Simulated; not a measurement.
## Selenium: hot electrons and the phonons

Wanted: frequencies and pressure of Selenium with hot electrons and cold ions.

Method: DFT PBE, scalar-relativistic, plane waves, PAW.

## Step 1: The starting structure

It takes space group P3_221 (No. 154, trigonal). The conventional cell has a = 4.355 Å, b = 4.355 Å, c = 4.949 Å, α = 90.00°, β = 90.00°, γ = 120.00°. Se has 2 Se at 2.32 Å nearest.

## Step 2: The cell as tabulated

The cell keeps its given size, so that the results do not carry the functional's error in volume. The ions relax in it.

input.yaml

```yaml
crystal:
  lattice:
    - [4.35517, 0.0, 0.0]
    - [-2.177585, 3.771688, 0.0]
    - [0.0, 0.0, 4.94945]
  atoms:
    - { symbol: Se, position: [0.217, 0.0, 0.166667] }
    - { symbol: Se, position: [0.0, 0.217, 0.833333] }
    - { symbol: Se, position: [0.783, 0.783, 0.5] }
kpoints:
  mp_grid: { grid: [9, 9, 6] }
hamiltonian:
  xc: pbe
scf:
  occupations: { method: gaussian, width: 0.02 }
output:
  forces: true
  stress: true
  eigenvalues: true
  populations: true
  write_density: true
  write_potential: true
  elf: true
  volumetric_format: npy
relax:
  adjacent_minimum: "off"
  f_tol: 0.001
  max_steps: 60
```

Started as:

```bash
$ dft run input.yaml --threads 4 --pin off --max-ram 8192MiB --backend cpu --events-out ev --progress --plain --runs-dir out
```

Numbers of over 12 decimals in the logs are rounded to 6 here.

Output:

```text
Warning: the atoms were moved onto the symmetric positions of the space group found under crystal.symmetry.tolerance 1.0e-5 (fractional; no operation is sought that the atoms, as they stand in a round, miss by more than twice it, and no atom is moved by as much as it), and the run uses the moved positions. Before a round's move an operation carried an atom to 3.30e-6 Å from where it should land, the largest such dist [...]
Warning: output.stress: scf.convergence.dr2_threshold = 1e-9 eV (the default of a walk held to its f_tol) is looser than the 3e-10 eV advised for a printed stress (1e-10 eV for each atom of the cell: 3). What an SCF threshold leaves in a stress goes as its square root, and in the free energy as the threshold itself, and one threshold admits the most on a small cell: [figures from the program's tests cut] Every solve  [...]
Engine: dft, aarch64-unknown-linux-gnu
Pseudopotentials: kind: paw
Pseudopotential: Se, paw, valence charge 16, recommended cutoff 420 eV (normal), Se.paw
Functional definition: PBE
  parameter kappa = 0.804
  parameter beta = 0.066725
  exchange = pbe_x(kappa = kappa, mu = beta*pi^2/3)
  correlation = pbe_c(beta = beta)
Crystal: 3 atoms, lattice volume = 81.301 Å³
Basis set: ecut = 420 eV, 1583 PW (Γ), exchange–correlation on 60×60×72 points (8 copies of the dense FFT grid, shifted against one another)
Bands: 29, of which v1, the nominal top of the filled ones, is band 24 counted from 1 (23 counted from 0)
Symmetry: 6 space group operations
Space group: P3221 (ITA 154), of the structure as read, at distance tolerance 4.3e-5 Å
k-points: 62 of 486 (time reversal used)
Non-local potential: Se, projectors of the file, l = 0: 2, l = 1: 2, l = 2: 3, l = 3: 1
PAW form: soft (Blöchl's): semilocal exchange-correlation on the pseudo side does not see the compensation charge
PAW one-centre angular grid: Se, 590 points (default); XC on 64 Gauss nodes
Initial density: superposition of atomic densities (neutral atoms: chi_scale 0, normalization atom), corrected by the library's trained network
Initial wavefunctions: pseudopotential atomic-orbital guess
Functional: x = pbe(κ = 0.804, μ = 0.219515), c = pbe(β = 0.066725)
SCF iter   1: F=—  HF=-16407.103999 eV  |F-HF|=—  |Δ(HF+E_count)|=         —  Δρ=1.40e-3  dr2=9.04e-4  ethr=1.77e-3  ⟨swp⟩=6.2  Hψ=7856  notcnv=0
preconditioner: auto → Resta (q_TF=auto, 2.499 Å⁻¹)  ε∞=3.7  [insulator: Δε(μ)=0.976 eV  Ē_g=10.643 eV  σ=0.020 eV  W_gap=1.00  n_scr=20 (ndim 8)  ℏωp=17.5 eV  f_vac=0.102  D(μ)=0.00/eV (n_scr^D=0)  ε∞_Penn≈3.7]
SCF iter   2: F=—  HF=-16407.104413 eV  |F-HF|=—  |Δ(HF+E_count)|=   4.14e-4  Δρ=8.30e-4  dr2=3.09e-4  ethr=1.88e-6  ⟨swp⟩=2.0  Hψ=4030  notcnv=0  defer=62
SCF iter   3: F=—  HF=-16407.104783 eV  |F-HF|=—  |Δ(HF+E_count)|=   3.71e-4  Δρ=2.86e-4  dr2=4.62e-5  ethr=6.43e-7  ⟨swp⟩=3.0  Hψ=3471  notcnv=0  defer=62
SCF iter   4: F=—  HF=-16407.104853 eV  |F-HF|=—  |Δ(HF+E_count)|=   6.96e-5  Δρ=6.33e-5  dr2=2.09e-6  ethr=9.62e-8  ⟨swp⟩=2.0  Hψ=2330  notcnv=0  defer=62
SCF iter   5: F=—  HF=-16407.104855 eV  |F-HF|=—  |Δ(HF+E_count)|=   1.93e-6  Δρ=1.43e-5  dr2=1.71e-7  ethr=4.36e-9  ⟨swp⟩=2.0  Hψ=3224  notcnv=0  defer=62
SCF iter   6: F=-16407.104855 eV  HF=-16407.104855 eV  |F-HF|=1.58e-8  |Δ(HF+E_count)|=   3.81e-7  Δρ=4.66e-6  dr2=2.05e-8  ethr=2.08e-10  ⟨swp⟩=11.1  Hψ=11568  notcnv=0
SCF 1 converged in 6 iterations: F = -16407.104855 eV  dr2 = 2.05e-8
  greatest PAW one-centre occupation: 1.000 electrons in one spin orbital (limit 2), on the Se atom at site 2 (counted from 0), in its partial waves of l = 2
relax step   1: F+E_penalty+E_count = -16407.10485510 eV  Δ(F+E_penalty+E_count) = +0.000e0 eV  max|allowed force component| = 1.144e0 eV/Å  Δτ_max = 0.0000 Å  (6 SCF iters, dr2 threshold 1.00e-7 eV, accepted)
Initial density: handed on by an earlier stage of this run
Initial wavefunctions: those handed on with the density
iter 1 solved again at ethr=1.53e-5 eV; its pass at ethr=3.10e-3 eV (dr2=7.33e-3 eV) is discarded
SCF iter   1: F=—  HF=-16407.211021 eV  |F-HF|=—  |Δ(HF+E_count)|=         —  Δρ=3.76e-3  dr2=7.57e-3  ethr=1.53e-5  ⟨swp⟩=2.0  Hψ=6931  notcnv=0  defer=62
preconditioner: auto → Resta (q_TF=auto, 2.499 Å⁻¹)  ε∞=3.8  [insulator: Δε(μ)=1.026 eV  Ē_g=10.362 eV  σ=0.020 eV  W_gap=1.00  n_scr=20 (ndim 8)  ℏωp=17.5 eV  f_vac=0.090  D(μ)=0.00/eV (n_scr^D=0)  ε∞_Penn≈3.8]
SCF iter   2: F=—  HF=-16407.210095 eV  |F-HF|=—  |Δ(HF+E_count)|=   9.27e-4  Δρ=2.02e-3  dr2=2.27e-3  ethr=1.53e-5  ⟨swp⟩=3.0  Hψ=3472  notcnv=0  defer=62
SCF iter   3: F=—  HF=-16407.209963 eV  |F-HF|=—  |Δ(HF+E_count)|=   1.32e-4  Δρ=3.45e-4  dr2=1.00e-4  ethr=4.72e-6  ⟨swp⟩=2.0  Hψ=2503  notcnv=0  defer=62
SCF iter   4: F=—  HF=-16407.209934 eV  |F-HF|=—  |Δ(HF+E_count)|=   2.88e-5  Δρ=1.33e-4  dr2=8.17e-6  ethr=1.70e-7  ⟨swp⟩=12.0  Hψ=15154  notcnv=0
SCF iter   5: F=-16407.209945 eV  HF=-16407.209944 eV  |F-HF|=5.63e-7  |Δ(HF+E_count)|=   1.00e-5  Δρ=1.71e-5  dr2=2.62e-7  ethr=1.70e-8  ⟨swp⟩=10.6  Hψ=15542  notcnv=0
SCF 2 converged in 5 iterations: F = -16407.209945 eV  dr2 = 2.62e-7
relax step   2: F+E_penalty+E_count = -16407.20994485 eV  Δ(F+E_penalty+E_count) = -1.051e-1 eV  max|allowed force component| = 1.329e-1 eV/Å  Δτ_max = 0.0575 Å  (5 SCF iters, dr2 threshold 8.17e-5 eV, accepted)
SCF iter   1: F=—  HF=-16407.211798 eV  |F-HF|=—  |Δ(HF+E_count)|=         —  Δρ=5.46e-4  dr2=1.59e-4  ethr=3.44e-6  ⟨swp⟩=3.0  Hψ=3842  notcnv=0  defer=62
preconditioner: auto → Resta (q_TF=auto, 2.499 Å⁻¹)  ε∞=3.9  [insulator: Δε(μ)=1.024 eV  Ē_g=10.332 eV  σ=0.020 eV  W_gap=1.00  n_scr=20 (ndim 8)  ℏωp=17.5 eV  f_vac=0.086  D(μ)=0.00/eV (n_scr^D=0)  ε∞_Penn≈3.9]
SCF iter   2: F=—  HF=-16407.211789 eV  |F-HF|=—  |Δ(HF+E_count)|=   8.66e-6  Δρ=2.92e-4  dr2=4.82e-5  ethr=3.32e-7  ⟨swp⟩=2.0  Hψ=3713  notcnv=0  defer=62
SCF iter   3: F=—  HF=-16407.211787 eV  |F-HF|=—  |Δ(HF+E_count)|=   2.38e-6  Δρ=5.12e-5  dr2=2.31e-6  ethr=1.00e-7  ⟨swp⟩=2.5  Hψ=2738  notcnv=0  defer=62
SCF iter   4: F=-16407.211786 eV  HF=-16407.211786 eV  |F-HF|=2.76e-7  |Δ(HF+E_count)|=   6.58e-7  Δρ=2.06e-5  dr2=2.19e-7  ethr=2.30e-9  ⟨swp⟩=13.9  Hψ=16551  notcnv=0
SCF 3 converged in 4 iterations: F = -16407.211786 eV  dr2 = 2.19e-7
relax step   3: F+E_penalty+E_count = -16407.21178614 eV  Δ(F+E_penalty+E_count) = -1.841e-3 eV  max|allowed force component| = 1.283e-2 eV/Å  Δτ_max = 0.0085 Å  (4 SCF iters, dr2 threshold 1.10e-6 eV, accepted)
[...]
relax step   4: F+E_penalty+E_count = -16407.21180433 eV  Δ(F+E_penalty+E_count) = -1.819e-5 eV  max|allowed force component| = 2.178e-4 eV/Å  Δτ_max = 0.0009 Å  (4 SCF iters, dr2 threshold 1.03e-8 eV, accepted)
iter 1 solved again at ethr=9.68e-12 eV; its pass at ethr=3.10e-3 eV (dr2=4.65e-9 eV) is discarded
SCF iter   1: F=—  HF=-16407.211798 eV  |F-HF|=—  |Δ(HF+E_count)|=         —  Δρ=2.79e-6  dr2=4.65e-9  ethr=9.68e-12  ⟨swp⟩=1.0  Hψ=5084  notcnv=0
SCF iter   2: F=—  HF=-16407.211804 eV  |F-HF|=—  |Δ(HF+E_count)|=   6.39e-6  Δρ=1.77e-6  dr2=2.27e-9  ethr=9.68e-12  ⟨swp⟩=2.0  Hψ=2294  notcnv=0
SCF iter   3: F=-16407.211804 eV  HF=-16407.211804 eV  |F-HF|=1.13e-10  |Δ(HF+E_count)|=   5.58e-9  Δρ=3.73e-7  dr2=9.41e-11  ethr=2.08e-12  ⟨swp⟩=4.2  Hψ=8839  notcnv=0
SCF 5 converged in 3 iterations: F = -16407.211804 eV  dr2 = 9.41e-11
relax step   5: F+E_penalty+E_count = -16407.21180434 eV  Δ(F+E_penalty+E_count) = -1.593e-9 eV  max|allowed force component| = 2.233e-4 eV/Å  Δτ_max = 0.0000 Å  (3 SCF iters, accepted)
SCF converged after 3 iterations
Free energy (F): -16407.211804 eV
Harris-Foulkes:  -16407.211804 eV  (|F-HF|=1.13e-10)
Internal energy: -16407.211804 eV  (E = F + TS)
E sigma→0 (E₀):  -16407.211804 eV
Fermi energy:    7.484908 eV
--- Per-component energies (eV) ---
  E_band       = -1222.209584
  E_kinetic    = 351.112140
  E_local      = -7658.300470  (includes V_loc(G=0)·N_el)
  E_nonlocal   = -1783.171011
  E_hartree    = 3753.737438
  E_xc         = -310.675232
  E_vxc        = -291.805022  (∫ρ·V_xc dr)
  E_paw        = -5736.006283  (= ΣΔE_a)
  E_vpaw       = 652.481325  (= ΣTr[D̂ρ^β])
  E_aug_tail   = -0.001787  (compensation charges beyond the density's cutoff)
  E_ewald      = -5023.906598
  E_smearing   = -0.000000  (= −TS)
  E_closure    = 0.000000  (closes the sum)
  Σ components = -16407.211804   (vs F -16407.211804, Δ=0.00e0)
--- Forces (eV/Å), atoms counted from 1 ---
  atom   1  Se     0.00022325    -0.00000000    -0.00000000
  atom   2  Se    -0.00011163     0.00019334     0.00000000
  atom   3  Se    -0.00011163    -0.00019334    -0.00000000
  max |Σ_I F_I| component: 5.55e-17 eV/Å
--- Stress (GPa, compression-positive) ---
        0.842002       0.000000       0.000000
        0.000000       0.842002      -0.000000
        0.000000       0.000000       2.364964
  P = ⅓ Tr σ = 1.3497 GPa (13.497 kbar)
--- Band table (eV; the first three rows and the last of 62) ---
  k-point 0: bands = [... 20 lower, 3.2221, 4.9768, 4.9768, 6.5098, 8.7212, 8.7212, 8.9189, 13.2597, ... 1 higher]
  k-point 1: bands = [... 20 lower, 3.4652, 4.9469, 5.2532, 6.3255, 8.4797, 8.5449, 8.6654, 13.8403, ... 1 higher]
  k-point 2: bands = [... 20 lower, 3.6194, 5.0988, 5.6531, 5.8723, 8.0902, 8.2441, 8.2887, 13.4623, ... 1 higher]
  k-point 61: bands = [... 20 lower, 1.9884, 6.0753, 6.7477, 6.7477, 8.0005, 9.4883, 9.4883, 13.7345, ... 1 higher]
--- Relaxed structure (5 steps of the walk, 5 accepted, 0 SCFs on fresh bases) ---
  F+E_penalty+E_count = -16407.21180434 eV   max|allowed force component| = 2.233e-4 eV/Å
  atoms:
    - { symbol: Se, position: [0.232376, 0, 0.166667] }
    - { symbol: Se, position: [0.0, 0.232376, 0.833333] }
    - { symbol: Se, position: [0.767624, 0.767624, 0.5] }
--- Löwdin populations: 3 sites ---
  site symbol       q [e]
     0     Se     15.9535
     1     Se     15.9535
     2     Se     15.9535
  spilling = 0.002904 (of n_electrons = 48.000000)
```

Elapsed: 15 s, on 4 threads of Arm Neoverse V2, shared host; peak memory 0.43 GiB; 60 s of CPU time.

Step by step:

```csv
step,energy less that of the first step (eV),largest force component (eV/Å)
1,0.0000,1.1435
2,-0.1051,0.1329
3,-0.1069,0.0128
4,-0.1069,0.0002
5,-0.1069,0.0002
```

The run keeps the 6 symmetry operations that it works with, so distortions that break them were not tested.

The atoms that moved most (Å):

```
atom      dx      dy     dz  length
 Se1   0.067   0.000  0.000   0.067
 Se2  -0.033   0.058  0.000   0.067
 Se3  -0.033  -0.058  0.000   0.067
```

The relaxed structure:

```xyz
3
Lattice="4.3552 0.0000 0.0000 -2.1776 3.7717 0.0000 0.0000 0.0000 4.9494" Properties=species:S:1:pos:R:3 pbc="T T T"
Se    1.0120    0.0000    0.8249
Se   -0.5060    0.8764    4.1245
Se    1.6716    2.8952    2.4747
```

Numbers from this step:

```
free energy                         : -16407.2118 eV
pressure                            : 1.350 GPa
energy per atom                     : -5469.0706 eV
volume per atom                     : 27.10 Å³
VBM k                               : 0.1111, 0.4444, -0.5
CBM k                               : 0, 0, -0.5
gap on the ground-state mesh        : 1.020 eV
direct gap on the ground-state mesh : 1.253 eV
```

Valence density in the ac plane at fractional y = 0.232, with atoms of Se within 0.2 Å of it. It is the smooth field of the valence electrons, not physical close to the nuclei.

Values in e/Å³, 15 rows by 14 columns, each cell a mean:
```
 5  3  1  0  0  0  0  0  0  0  0  1  1  3
24 10  2  1  0  0  0  0  0  0  0  1  4 15
34 14  2  1  0  0  0  0  0  0  0  1  5 21
 9  4  1  0  0  0  0  0  0  0  0  1  2  6
 1  1  1  0  0  0  0  0  0  0  0  0  1  1
 0  0  0  0  0  0  0  0  0  0  0  0  0  0
 0  0  0  0  0  0  0  0  0  0  0  0  0  0
 0  0  0  0  0  0  0  0  0  0  0  0  0  0
 0  0  0  0  0  0  0  0  0  0  0  0  0  0
 0  0  0  0  0  0  0  0  0  0  0  0  0  0
 0  0  0  0  0  1  0  0  0  0  0  0  0  0
 0  0  0  0  1  1  1  0  0  0  0  0  0  0
 0  0  0  1  1  1  1  0  0  0  0  0  0  0
 0  0  0  0  1  1  0  0  0  0  0  0  0  0
 1  1  0  0  0  0  0  0  0  0  0  0  0  1
```
Columns run along a (4.4 Å), rows up along c (4.9 Å). Atoms in or near the plane, at fractional coordinates: Se at (0.00, 0.83).

ELF in the ac plane at fractional y = 0.232, with atoms of Se within 0.2 Å of it. It is the smooth field of the valence electrons, not physical close to the nuclei.

Ten even steps from '_' (0.02) to '@' (0.89), each cell a mean:
```
**####**==--::..__--%%@@@@%%
::++%%##++::..____++@@@@@@++
..++%%%%**--____..++%%@@%%--
++##@@%%##::______--**%%##**
%%%%%%##++..______..--++####
**##**==..__________..::==++
----::__________________..::
....____________________....
____..::--==--..____________
__..==**%%%%%%**--__________
..--**%%@@@@@@%%**..________
..--**%%@@@@@@@@##::________
::==**##@@@@@@%%**..__..::::
++++****##%%%%##==....==****
####****++++++--....==%%@@%%
```
Columns run along a (4.4 Å), rows up along c (4.9 Å). Atoms in or near the plane, at fractional coordinates: Se at (0.00, 0.83).

Electrostatic potential energy in the ac plane at fractional y = 0.232, with atoms of Se within 0.2 Å of it. With pseudopotentials it is smooth inside the atoms' cores, unlike the true potential.

Ten even steps from '_' (-13 eV) to '@' (11 eV), each cell a mean:
```
..__..++##%%%%@@@@@@%%++____
==::__==%%@@@@@@@@@@##::..==
++--__==%%@@@@@@@@@@##....==
::..__++%%@@@@@@@@@@%%--__..
__..==%%@@@@@@@@@@@@%%**::__
++**%%@@@@@@@@@@@@@@@@%%##++
%%%%@@@@@@@@@@@@@@@@@@@@@@%%
@@@@@@@@@@@@@@@@@@@@@@@@@@@@
@@@@@@@@@@@@@@@@@@@@@@@@@@@@
@@@@@@%%%%%%%%@@@@@@@@@@@@@@
@@@@%%##**++##%%@@@@@@@@@@@@
@@@@##++::::==##%%@@@@@@@@@@
%%%%##==::..--##%%@@@@@@@@@@
######++==--++##%%@@@@@@%%##
..::++******##%%@@@@@@%%++::
```
Columns run along a (4.4 Å; values clipped at the 3rd and 97th percentile), rows up along c (4.9 Å). Atoms in or near the plane, at fractional coordinates: Se at (0.00, 0.83).

## Step 3: Self-consistent run, smearing width 0.05 eV, width 0.05 eV

A single point: the atoms stay put, and the electrons are solved self-consistently.

input.yaml

```yaml
crystal:
  lattice:
    - [4.3551700821, 0.0, 0.0]
    - [-2.177585041, 3.7716879289, 0.0]
    - [0.0, 0.0, 4.94945]
  atoms:
    - { symbol: Se, position: [0.2323760626, 0.0, 0.1666666667] }
    - { symbol: Se, position: [0.0, 0.2323760626, 0.8333333333] }
    - { symbol: Se, position: [0.7676239374, 0.7676239374, 0.5] }
kpoints:
  mp_grid: { grid: [9, 9, 8] }
hamiltonian:
  xc: pbe
scf:
  occupations: { method: fermi_dirac, width: 0.05 }
  n_extra_bands: 9
output:
  forces: true
  stress: true
  eigenvalues: true
  populations: true
```

Output:

```text
[...]
Crystal: 3 atoms, lattice volume = 81.301 Å³
Basis set: ecut = 420 eV, 1583 PW (Γ), exchange–correlation on 60×60×72 points (8 copies of the dense FFT grid, shifted against one another)
Bands: 33, of which v1, the nominal top of the filled ones, is band 24 counted from 1 (23 counted from 0)
Symmetry: 6 space group operations
[...]
k-points: 81 of 648 (time reversal used)
[...]
SCF iter   1: F=—  HF=-16407.211133 eV  |F-HF|=—  |Δ(HF+E_count)|=         —  Δρ=1.33e-3  dr2=1.01e-3  ethr=1.77e-3  ⟨swp⟩=6.0  Hψ=11623  notcnv=0  defer=49
[...]
SCF iter   6: F=-16407.211877 eV  HF=-16407.211877 eV  |F-HF|=3.44e-8  |Δ(HF+E_count)|=   2.18e-9  Δρ=7.75e-6  dr2=7.11e-8  ethr=2.08e-10  ⟨swp⟩=7.4  Hψ=13839  notcnv=0
SCF 1 converged in 6 iterations: F = -16407.211877 eV  dr2 = 7.11e-8
[...]
SCF converged after 6 iterations
Free energy (F): -16407.211877 eV
[...]
Internal energy: -16407.211876 eV  (E = F + TS)
E sigma→0 (E₀):  -16407.211877 eV
Entropy (-TS):   -0.000001 eV (-0.000 meV/atom)
Fermi energy:    7.497441 eV
[...]
--- Forces (eV/Å), atoms counted from 1 ---
  atom   1  Se     0.00008147    -0.00000000     0.00000000
  atom   2  Se    -0.00004073     0.00007055     0.00000000
  atom   3  Se    -0.00004073    -0.00007055    -0.00000000
  max |Σ_I F_I| component: 4.39e-17 eV/Å
--- Stress (GPa, compression-positive) ---
        0.842018      -0.000000      -0.000000
       -0.000000       0.842018      -0.000000
       -0.000000      -0.000000       2.364842
  P = ⅓ Tr σ = 1.3496 GPa (13.496 kbar)
--- Band table (eV; the first three rows and the last of 81) ---
  k-point 0: bands = [... 20 lower, 3.2221, 4.9768, 4.9768, 6.5098, 8.7211, 8.7211, 8.9189, 13.2598, ... 5 higher]
  k-point 1: bands = [... 20 lower, 3.4131, 4.9334, 5.1634, 6.4042, 8.5760, 8.6127, 8.7646, 13.6319, ... 5 higher]
  k-point 2: bands = [... 20 lower, 3.5544, 5.0055, 5.4550, 6.1184, 8.2680, 8.4047, 8.4477, 13.6677, ... 5 higher]
  k-point 80: bands = [... 20 lower, 1.9884, 6.0753, 6.7478, 6.7478, 8.0005, 9.4883, 9.4883, 13.7346, ... 5 higher]
--- Löwdin populations: 3 sites ---
  site symbol       q [e]
     0     Se     15.9535
     1     Se     15.9535
     2     Se     15.9535
  spilling = 0.002904 (of n_electrons = 48.000000)
```

The job ended after 5 s (4 threads; peak memory 0.45 GiB).

Numbers from this step:

```yaml
free_energy: -16407.2119 eV
```

At this level the gap is 1.02 eV on the k-mesh of the self-consistent run, which can miss the band edges.

## Step 4: Phonons, smearing width 0.05 eV, width 0.05 eV

The force constants come from the linear response of the density to a displacement.

input.yaml, as its differences from that of step 3:

```diff
@@ -17,5 +17,4 @@
 output:
-  forces: true
-  stress: true
   eigenvalues: true
-  populations: true
+phonons:
+  method: dfpt
```

Output:

```text
[...]
zone centre: on kpoints.mp_grid the ground state, and the responses unless they are solved on pairs of k-points, stand on 185 of the mesh's 648 k-points, reduced under 2 symmetry operations, with k and −k counted as one. Each operation leaves every solved displacement unchanged or reverses it
[...]
Crystal: 3 atoms, lattice volume = 81.301 Å³
Basis set: ecut = 420 eV, 1583 PW (Γ), exchange–correlation on 60×60×72 points (8 copies of the dense FFT grid, shifted against one another)
Bands: 33, of which v1, the nominal top of the filled ones, is band 24 counted from 1 (23 counted from 0)
Symmetry: 6 space group operations
k-points: 185 of 648 (irreducible under 2 space group operations, time reversal used)
[...]
SCF iter   1: F=—  HF=-16407.211141 eV  |F-HF|=—  |Δ(HF+E_count)|=         —  Δρ=1.33e-3  dr2=1.01e-3  ethr=1.77e-3  ⟨swp⟩=6.1  Hψ=26563  notcnv=0  defer=125
[...]
SCF iter   9: F=-16407.211877 eV  HF=-16407.211877 eV  |F-HF|=7.28e-12  |Δ(HF+E_count)|=  8.73e-11  Δρ=5.82e-8  dr2=3.66e-12  ethr=1.00e-12  ⟨swp⟩=8.5  Hψ=37122  notcnv=0
SCF 1 converged in 9 iterations: F = -16407.211877 eV  dr2 = 3.66e-12
[...]
DFPT response loops at Γ: preconditioner auto → Resta (q_TF=auto, 2.499 Å⁻¹)  ε∞=7.7 (no band partly filled); β = 1.00, the filter's whole step (`scf.mixing.beta` (0.50) is not read by the response loops at its default; to damp them type it under 1.00, their step now; it binds the ground state too); Broyden in place of MSR1
SCF converged after 9 iterations
Free energy (F): -16407.211877 eV
[...]
Internal energy: -16407.211876 eV  (E = F + TS)
E sigma→0 (E₀):  -16407.211877 eV
Entropy (-TS):   -0.000001 eV (-0.000 meV/atom)
Fermi energy:    7.497418 eV
[...]
--- Band table (eV; the first three rows and the last of 185) ---
  k-point 0: bands = [... 20 lower, 3.2221, 4.9767, 4.9767, 6.5098, 8.7212, 8.7212, 8.9188, 13.2597, ... 5 higher]
  k-point 1: bands = [... 20 lower, 3.4131, 4.9334, 5.1633, 6.4041, 8.5761, 8.6127, 8.7646, 13.6317, ... 5 higher]
  k-point 2: bands = [... 20 lower, 3.5544, 5.0054, 5.4549, 6.1184, 8.2680, 8.4047, 8.4477, 13.6677, ... 5 higher]
  k-point 184: bands = [... 20 lower, 2.5123, 5.8314, 6.0926, 6.1327, 8.4476, 9.3545, 9.7610, 13.3085, ... 5 higher]
--- Phonons (Γ-DFPT): 3 representative perturbations + reference, on 185 of 648 k-points (Σ response iterations 9) ---
  k mesh reduced under 2 symmetry operations, with k and −k counted as one. Each operation leaves every solved displacement unchanged or reverses it
  ASR residual: 2.207e-5 → 0.000e0 eV/Å²; symmetrization residual: 1.258e-6 eV/Å²
  ASR residual per site (eV/Å²): 2.21e-5 1.74e-5 1.74e-5
  Γ frequencies (cm⁻¹): 0.00 0.00 0.00 105.37 135.73 135.73 216.54 217.45 217.45
  non-analytic LO–TO correction: not included (Born effective charges unavailable; polar crystals: no LO–TO splitting at Γ)
```

Elapsed: 41 s, on 4 threads; peak memory 1.5 GiB.

Numbers from this step:

| Quantity | Value |
| --- | --- |
| point group | 32 |

(Part 1 of 2 ends here.)

[Launcher and loader lines and one remark on files are left out of these logs.]

[Logs are printed without paths, hosts, clocks, repeated set-up lines and the standing remarks that a program may print on its own settings, such as how far it seeks lower states.]

[Hosts, paths, dates, database ids (printed as entryN), source tags and the programs' standing remarks are cut or masked in the printed files.]
